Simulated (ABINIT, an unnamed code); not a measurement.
# How the form of the self-energy moves the gap of BaO (Fm-3m), part 2 of 2

How much does the gap of BaO (Fm-3m) depend on the approximation to the self-energy?

ABINIT 10.8.3.22 (patched build); LDA and many-body steps on it, plane waves. Known limits of the many-body steps: not at the basis limit; no spin-orbit coupling; coarse k mesh.

So far. Step 5 (G0W0, Engel-Farid plasmon pole): Against G0W0 in ABINIT (4×4×4 mesh, 46 bands, screening to 114.3 eV, Godby-Needs plasmon pole), the gap moves by −0.053 eV. Step 6 (G0W0, von der Linden-Horsch plasmon pole): Against G0W0 in ABINIT (4×4×4 mesh, 46 bands, screening to 114.3 eV, Godby-Needs plasmon pole), the gap moves by −0.112 eV.

The database entry behind the starting cell differs from later determinations by our own check (about 0.7 % short), so it need not match the best structure at ambient conditions.

## Step 7: One-shot COHSEX

This step: one-shot COHSEX on LDA, plane waves, norm-conserving pseudopotentials.

run.abi

```
acell 3*1.0 Angstrom
rprim 
  -0.000000000000 2.750000000000 2.750000000000
  2.750000000000 -0.000000000000 2.750000000000
  2.750000000000 2.750000000000 -0.000000000000
ntypat 2
znucl 56 8
natom 2
typat 1 2
xred 
  0.000000000000 0.000000000000 0.000000000000
  0.500000000000 0.500000000000 0.500000000000
pp_dirpath "pseudos"
pseudos "Ba.upf, O.upf"
ecut 36
ngkpt 4 4 4
nshiftk 1
shiftk 0 0 0
kptopt 1
chksymbreak 0
istwfk *1
occopt 1
irdwfk 1
optdriver 4
nband 46
gwcalctyp 7
ecutsigx 36
symsigma 1
nkptgw 2
kptgw 
  0.5000000000 0.5000000000 0.0000000000
  0.0000000000 0.0000000000 0.0000000000
bdgw 
  6 10
  6 12
ecuteps 4.2
irdscr 1
indata_prefix "in"
outdata_prefix "out"
tmpdata_prefix "tmp"
```

The run is started by

```bash
$ abinit run.abi > log
```

Numbers of over 12 decimals in the logs are rounded to 6 here.

The log of the run:

```text
.Version 10.8.3.22 of ABINIT. v10.8.2 released Aug 2026.

 Symmetries : space group Fm -3 m (#225); Bravais cF (face-center cubic)
[... echo of the input left out ...]
== DATASET  1 ==================================================================
-   mpi_nproc: 1, omp_nthreads: -1 (-1 if OMP is not activated)

--- !DatasetInfo
iteration_state: {dtset: 1, }
dimensions: {natom: 2, nkpt: 8, mband: 46, nsppol: 1, nspinor: 1, nspden: 1, mpw: 2914, }
cutoff_energies: {ecut:  36.0, pawecutdg:  -1.0, }
[...]
Band     E0 <VxcDFT>   SigX SigC(E0)      Z dSigC/dE  Sig(E)    E-E0       E
[...]
11  10.087 -10.115  -4.929  -5.148   1.000   0.000 -10.077   0.038  10.125
       12  10.087 -10.115  -4.929  -5.148   1.000   0.000 -10.077   0.038  10.125

== END DATASET(S) ==============================================================
================================================================================

 -outvars: echo values of variables after computation  --------
           etotal      0.0000000000E+00
            nband          46
             nkpt           8
          spgroup         225
 [... the other variables as echoed above ...]

 Calculation completed.
```

This step gave:

| Property | Result |
| --- | --- |
| quasiparticle gap on the points computed | 4.097 eV |
| starting gap on the mesh | 1.801 eV |
| k of the valence top | 0.5, 0.5, 0 |
| k of the conduction bottom | 0.5, 0.5, 0 |
| least direct quasiparticle gap on the computed points | 4.097 eV |

Against G0W0 in ABINIT (4×4×4 mesh, 46 bands, screening to 114.3 eV, Godby-Needs plasmon pole), the gap moves by +1.003 eV.

## Step 8: One-shot Hartree-Fock

This step: one-shot Hartree-Fock on LDA, plane waves, norm-conserving pseudopotentials.

run.abi: that of step 7 with these lines changed.

```diff
@@ -24,4 +24,4 @@
 optdriver 4
-nband 46
-gwcalctyp 7
+nband 12
+gwcalctyp 5
 ecutsigx 36
@@ -35,4 +35,4 @@
   6 12
-ecuteps 4.2
-irdscr 1
+ixc_sigma 40
+fftgw 31
 indata_prefix "in"
```

The run is started by

```bash
$ abinit run.abi > log
```

The log of the run:

```text
.Version 10.8.3.22 of ABINIT. v10.8.2 released Aug 2026.

 Symmetries : space group Fm -3 m (#225); Bravais cF (face-center cubic)
[... echo of the input left out ...]
== DATASET  1 ==================================================================
-   mpi_nproc: 1, omp_nthreads: -1 (-1 if OMP is not activated)

--- !DatasetInfo
iteration_state: {dtset: 1, }
dimensions: {natom: 2, nkpt: 8, mband: 12, nsppol: 1, nspinor: 1, nspden: 1, mpw: 2914, }
cutoff_energies: {ecut:  36.0, pawecutdg:  -1.0, }
[...]
Band     E0 <VxcDFT>   SigX SigC(E0)      Z dSigC/dE  Sig(E)    E-E0       E
[...]
11  10.087 -10.115  -4.929   0.000   1.000   0.000  -4.929   5.186  15.273
       12  10.087 -10.115  -4.929   0.000   1.000   0.000  -4.929   5.186  15.273

== END DATASET(S) ==============================================================
================================================================================

 -outvars: echo values of variables after computation  --------
           etotal      0.0000000000E+00
            nband          12
             nkpt           8
          spgroup         225
 [... the other variables as echoed above ...]

 Calculation completed.
```

Numbers from this step:

- quasiparticle gap on the points computed: 11.28 eV
- starting gap on the mesh: 1.801 eV
- k of the valence top: 0.5, 0.5, 0
- k of the conduction bottom: 0.5, 0.5, 0
- least direct quasiparticle gap on the computed points: 11.28 eV

Against G0W0 in ABINIT (4×4×4 mesh, 46 bands, screening to 114.3 eV, Godby-Needs plasmon pole), the gap moves by +8.184 eV.

## Step 9: Screening, 4×4×4 mesh, 46 bands, screening to 114.3 eV

This step: RPA screening on LDA, plane waves, norm-conserving pseudopotentials.

run.abi: that of step 8 with these lines changed.

```diff
@@ -23,16 +23,14 @@
 irdwfk 1
-optdriver 4
-nband 12
-gwcalctyp 5
-ecutsigx 36
-symsigma 1
-nkptgw 2
-kptgw 
-  0.5000000000 0.5000000000 0.0000000000
-  0.0000000000 0.0000000000 0.0000000000
-bdgw 
-  6 10
-  6 12
-ixc_sigma 40
-fftgw 31
+optdriver 3
+nband 46
+ecuteps 4.2
+inclvkb 2
+awtr 1
+symchi 1
+gwcalctyp 2
+nfreqre 16
+freqremax 40 eV
+nfreqim 8
+spmeth 1
+nomegasf 120
 indata_prefix "in"
```

The run is started by

```bash
$ abinit run.abi > log
```

The log of the run:

```text
.Version 10.8.3.22 of ABINIT. v10.8.2 released Aug 2026.

 Symmetries : space group Fm -3 m (#225); Bravais cF (face-center cubic)
[... echo of the input left out ...]
== DATASET  1 ==================================================================
-   mpi_nproc: 1, omp_nthreads: -1 (-1 if OMP is not activated)

--- !DatasetInfo
iteration_state: {dtset: 1, }
dimensions: {natom: 2, nkpt: 8, mband: 46, nsppol: 1, nspinor: 1, nspden: 1, mpw: 2914, }
cutoff_energies: {ecut:  36.0, pawecutdg:  -1.0, }
electrons: {nelect:   1.60000000E+01, charge:   0.00000000E+00, occopt:   1.00000000E+00, tsmear:   1.00000000E-02, }

 SCREENING: Calculation of the susceptibility and dielectric matrices

 Based on a program developped by R.W. Godby, V. Olevano, G. Onida, and L. Reining.
 Incorporated in ABINIT by V. Olevano, G.-M. Rignanese, and M. Torrent.
.Using double precision arithmetic ; gwpc =  8

[... cell and pseudopotentials left out ...]
--------------------------------------------------------------------------------

 ==== K-mesh for the wavefunctions ====
 Number of points in the irreducible wedge :     8
[... list of points left out ...]
 Together with 48 symmetry operations and time-reversal symmetry
 yields    64 points in the full Brillouin Zone.

 ==== Q-mesh for the screening function ====
 Number of points in the irreducible wedge :     8
[... list of points left out ...]
 Together with 48 symmetry operations and time-reversal symmetry
 yields    64 points in the full Brillouin Zone.

 setmesh: FFT mesh size selected  =    27x   27x   27
          total number of points  =        19683

 vcoul_init : cutoff-mode = AUXILIARY_FUNCTION
 q-points for optical limit:   1
     1)      0.000010    0.000020    0.000030

- screening: taking advantage of time-reversal symmetry
- Maximum band index for partially occupied states nbvw = 8
- Remaining bands to be divided among processors   nbcw = 38
- Number of bands treated by each node ~38

 Number of electrons calculated from density =   16.0000; Expected =   16.0000
 average of density, n =  0.057003
 r_s =    1.6119
 omega_plasma =   23.0305 [eV]

 calculating chi0 at frequencies [eV] :
  1    0.000000E+00    0.000000E+00
  2    2.666667E+00    0.000000E+00
  3    5.333333E+00    0.000000E+00
[...]
23    0.000000E+00    5.865466E+01
 24    0.000000E+00    8.258640E+01

--------------------------------------------------------------------------------
  q-point number  1        q = ( 0.000000, 0.000000, 0.000000) [r.l.u.]
--------------------------------------------------------------------------------
[... chi0 elements left out ...]
  [... further frequencies ...]

 No. of calculated frequencies >  15, stop printing
 For q-point:  0.000010 0.000020 0.000030
  dielectric constant =   4.3664
  dielectric constant without local fields =   4.8431

  Average fulfillment of the sum rule on Im[epsilon] for q-point    1 :     60.02  [%]
[... wings left out ...]
  q-point number  2        q = ( 0.250000, 0.000000, 0.000000) [r.l.u.]
--------------------------------------------------------------------------------
[... chi0 elements left out ...]
  [... further frequencies ...]

 No. of calculated frequencies >  15, stop printing
  Average fulfillment of the sum rule on Im[epsilon] for q-point    2 :     80.40  [%]

 [... 6 further q-points ...]
```

This step gave:

* ε∞ with local fields, on this mesh, along the program's q direction: 4.366
* the same without local fields: 4.843
* plasma frequency: 23.03 eV
* plane waves in the screening matrix: 113

## Step 10: G0W0, contour deformation

This step: G0W0 on LDA, plane waves, norm-conserving pseudopotentials.

run.abi: that of step 9 with these lines changed.

```diff
@@ -23,14 +23,16 @@
 irdwfk 1
-optdriver 3
+optdriver 4
 nband 46
+gwcalctyp 2
+ecutsigx 36
+symsigma 1
+nkptgw 2
+kptgw 
+  0.5000000000 0.5000000000 0.0000000000
+  0.0000000000 0.0000000000 0.0000000000
+bdgw 
+  6 10
+  6 12
 ecuteps 4.2
-inclvkb 2
-awtr 1
-symchi 1
-gwcalctyp 2
-nfreqre 16
-freqremax 40 eV
-nfreqim 8
-spmeth 1
-nomegasf 120
+irdscr 1
 indata_prefix "in"
```

The run is started by

```bash
$ abinit run.abi > log
```

The log of the run:

```text
.Version 10.8.3.22 of ABINIT. v10.8.2 released Aug 2026.

 Symmetries : space group Fm -3 m (#225); Bravais cF (face-center cubic)
[... echo of the input left out ...]
== DATASET  1 ==================================================================
-   mpi_nproc: 1, omp_nthreads: -1 (-1 if OMP is not activated)

--- !DatasetInfo
iteration_state: {dtset: 1, }
dimensions: {natom: 2, nkpt: 8, mband: 46, nsppol: 1, nspinor: 1, nspden: 1, mpw: 2914, }
cutoff_energies: {ecut:  36.0, pawecutdg:  -1.0, }
[...]
Band     E0 <VxcDFT>   SigX SigC(E0)      Z dSigC/dE  Sig(E)    E-E0       E
[...]
12  10.087 -10.115  -4.929  -3.733   0.813  -0.230  -8.933   1.182  11.268
       12   0.000   0.000   0.000  -0.001   0.000   0.000  -0.001  -0.001  -0.001

== END DATASET(S) ==============================================================
================================================================================

 -outvars: echo values of variables after computation  --------
           etotal      0.0000000000E+00
            nband          46
             nkpt           8
          spgroup         225
 [... the other variables as echoed above ...]

 Calculation completed.
```

Numbers from this step:

```yaml
g0w0_gap_on_the_points_computed: 3.108 eV
starting_gap_on_the_mesh: 1.801 eV
k_of_the_valence_top: 0.5, 0.5, 0
k_of_the_conduction_bottom: 0.5, 0.5, 0
least_direct_g0w0_gap_on_the_computed_points: 3.108 eV
```

Against G0W0 in ABINIT (4×4×4 mesh, 46 bands, screening to 114.3 eV, Godby-Needs plasmon pole), the gap moves by +0.014 eV.

## Step 11: The runs together

| run | mesh | bands | screening cutoff (eV) | DFT gap (eV) | gap on the mesh (eV) | direct (eV) | ε∞ used |
| --- | --- | --- | --- | --- | --- | --- | --- |
| G0W0, Godby-Needs plasmon pole | 4×4×4 | 46 | 114.3 | 1.801 | 3.094 | 3.094 | 4.35 |
| G0W0, Engel-Farid plasmon pole | 4×4×4 | 46 | 114.3 | 1.801 | 3.041 | 3.041 | 4.35 |
| G0W0, von der Linden-Horsch plasmon pole | 4×4×4 | 46 | 114.3 | 1.801 | 2.982 | 2.982 | 4.35 |
| one-shot COHSEX | 4×4×4 | 46 | 114.3 | 1.801 | 4.097 | 4.097 | 4.35 |
| one-shot Hartree-Fock | 4×4×4 | - | - | 1.801 | 11.278 | 11.278 | - |
| G0W0, contour deformation | 4×4×4 | 46 | 114.3 | 1.801 | 3.108 | 3.108 | 4.37 |

## Step 12: What came out

| Item | Value |
| --- | --- |
| G0W0, Godby-Needs plasmon pole | 3.094 eV |
| G0W0, Engel-Farid plasmon pole | 3.041 eV |
| G0W0, von der Linden-Horsch plasmon pole | 2.982 eV |
| one-shot COHSEX | 4.097 eV |
| one-shot Hartree-Fock | 11.278 eV |
| G0W0, contour deformation | 3.108 eV |
| known limits | not at the basis limit; no spin-orbit coupling; coarse k mesh |

In words: G0W0, Engel-Farid plasmon pole: −0.053 eV against G0W0, Godby-Needs plasmon pole. G0W0, von der Linden-Horsch plasmon pole: −0.112 eV against G0W0, Godby-Needs plasmon pole. One-shot COHSEX: +1.003 eV against G0W0, Godby-Needs plasmon pole. One-shot Hartree-Fock: +8.184 eV against G0W0, Godby-Needs plasmon pole. G0W0, contour deformation: +0.014 eV against G0W0, Godby-Needs plasmon pole. Bare exchange alone opens the gap to 11.28 eV; against G0W0, correlation takes back 8.18 eV. Static COHSEX lies above G0W0: it lacks the factor Z and overstates the Coulomb hole of the filled states. Bands and cutoff are finite, so the gap is not at the basis limit. The miss can reach some tenths of an eV and take either sign; the mesh is an error of its own. In the G0W0 runs levels were corrected at 2 k points alone, so a gap called «on the mesh» is the least over those, and an edge elsewhere would be missed. The 4×4×4 mesh is coarse for this cell, which bears on the long-range parts of exchange and screening. The many-body steps are scalar-relativistic: spin-orbit coupling is not in them.

[Paths, hosts, dates, memory and timing lines, banners, echoed tables and standing remarks are left out of the program output.]

[Logs are printed without paths, hosts, clocks, repeated set-up lines and the standing remarks that a program may print on its own settings, such as how far it seeks lower states.]

[Runs of the session that timed out or met a known fault of the program may be left out.]

[Hosts, paths, dates, database ids (printed as entryN), source tags and the programs' standing remarks are cut or masked in the printed files.]

[G0W0 gaps are taken among the corrected bands and points alone; a level outside them can change the order at an edge.]

[Where the unnamed code stands beside ABINIT at settings called matched, ABINIT's density can come from a denser mesh and the files from another edition; pairs whose starting gaps differed by over 0.03 eV were left out, so agreement reads better than it is.]
